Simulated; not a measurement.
System: MoS2 (P6_3/mmc).

The database entry behind the starting cell differs from later determinations by our own check (about 0.3 % long), so it need not match the best structure at ambient conditions.

```
Mo S
1.0
     3.16900    0.00000    0.00000
    -1.58450    2.74443    0.00000
     0.00000    0.00000   12.32400
Mo S
2 4
Cartesian
  0.0000 1.8296 3.0810
  1.5845 0.9148 9.2430
  0.0000 1.8296 7.6779
  1.5845 0.9148 1.5159
  0.0000 1.8296 10.8081
  1.5845 0.9148 4.6461
```

The cell and positions come from the Crystallography Open Database and are kept as given unless a step says otherwise.

Gaps computed with an electronic-structure code without a self-energy: PBE 0.89 eV, PBE+SOC 0.88 eV and HSE06+SOC 1.44 eV.

Estimate the G0W0@PBE gap with 9×9×2 mesh, 1802 empty bands, screening to 380 eV, hard PAW files.

About 1.29 eV: on its mesh the run moves the gap from 0.96 eV by +0.40 eV, and the mesh misses the edges by 0.07 eV. Bands and cutoff are finite, so the gap is not at the basis limit. The miss can reach some tenths of an eV and take either sign; the mesh is an error of its own. The many-body steps are scalar-relativistic: spin-orbit coupling is not in them.

Wall times in the study that this comes from, which may hold more runs than are used here (MoS2, 6 atoms), all on 1 × NVIDIA H100 80GB HBM3 (shared by up to 3 runs) with 4 threads of AMD EPYC 7R13 (Zen 3), shared host:

| run | level | k-mesh | cutoff | empty bands | screening cutoff | frequencies | wall time |
| --- | --- | --- | --- | --- | --- | --- | --- |
| SCF and bands | PBE | 12×12×2 | 420 eV | – | – | – | 7 s |
| G0W0 | PBE | 9×9×2 | 510 eV | 1802 | 380 eV | contour deformation | 13 min |
| SCF and bands | PBE, spin-orbit | 12×12×2 | 420 eV | – | – | – | 13 s |
| SCF and bands | HSE06, spin-orbit | 6×6×2 | 420 eV | – | – | – | 44 s |

[Paths, hosts, dates, memory and timing lines, banners, echoed tables and standing remarks are left out of the program output.]

[Logs are printed without paths, hosts, clocks, repeated set-up lines and the standing remarks that a program may print on its own settings, such as how far it seeks lower states.]

[Runs of the session that timed out or met a known fault of the program may be left out.]

[Cells called generated may have been cut or substituted from an entry of the Crystallography Open Database or the Materials Project.]

[Hosts, paths, dates, database ids (printed as entryN), source tags and the programs' standing remarks are cut or masked in the printed files.]
